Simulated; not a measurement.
Computed results, one entry a study.

## TePd (P6_3/mmc): from the cell to its phonons

The structure is hexagonal, space group P6_3/mmc (No. 194). Conventional cell: a = 4.157 Å, b = 4.157 Å, c = 5.617 Å, α = 90.00°, β = 90.00°, γ = 120.00°. Te has 6 Pd at 2.78 Å nearest. Nearest to Pd lie 6 Te at 2.78 Å and 2 Pd at 2.81 Å. Farther neighbours and most contacts between anions are not listed.

```xyz
4
Lattice="4.1571 0.0000 0.0000 -2.0785 3.6001 0.0000 0.0000 0.0000 5.6172" Properties=species:S:1:pos:R:3 pbc="T T T"
Te    0.0000    2.4001    1.4043
Te    2.0785    1.2000    4.2129
Pd    0.0000    0.0000    0.0000
Pd    0.0000    0.0000    2.8086
```

- method: DFT PBEsol, scalar-relativistic, plane waves, PAW; PAW set soft_1
- program: unnamed code
- settings of one run: cutoff 420 eV, 16×16×10 k-mesh, 2×2×2 q-mesh, Methfessel-Paxton occupations, smearing width 0.2 eV, PAW set soft 1
- cost: 4 runs, 13 min in all on 8 threads of Arm Neoverse V1, shared host (the runs of this entry)
- notes: The program’s warnings: eigensolver not converged and phonon interpolation lacks quadrupole term. With no gap, or one that is small against the smearing, the frequencies hang on the k mesh and the smearing, most of all near Kohn anomalies. Spin-orbit coupling is left out, which can matter for the heavy elements here. The PAW files were made for PBE and serve the other functionals too. A phonon run warned that its eigensolver left some bands unconverged in a pass. The q mesh stands for a supercell only 8.3 Å across, so branches between the solved wavevectors are rough. These are harmonic frequencies at zero temperature: anharmonic shifts, linewidths and thermal expansion are left out.
- space group after relaxation (within 0.01 Å): P6_3/mmc
- volume per atom: 21.0 Å³
- electronic character: no gap on this mesh
- highest optical mode at the zone centre (no LO-TO term): 185 cm⁻¹
- lowest optical zone-centre mode: 77.6 cm⁻¹
- lowest mode on the q mesh (acoustic modes at Γ apart): 31.7 cm⁻¹
- highest frequency on the path or at a solved wavevector: 195 cm⁻¹
- zero-point energy per atom: 19.8 meV
- heat capacity at 300 K: 24.3 J/(mol atoms K)
- vibrational entropy at 300 K: 44.0 J/(mol atoms K)
- Debye temperature (second moment): 210 K
- imaginary modes on the 2×2×2 q mesh: none

The structure is a minimum as far as tested: no mode is imaginary at the 4 irreducible wavevectors of the 2×2×2 mesh, and the softest away from the acoustic zeros lies at 32 cm⁻¹. The optical modes at Γ span 78 to 185 cm⁻¹.

[Logs are printed without paths, hosts, clocks, repeated set-up lines and the standing remarks that a program may print on its own settings, such as how far it seeks lower states.]

[Hosts, paths, dates, database ids (printed as entryN), source tags and the programs' standing remarks are cut or masked in the printed files.]
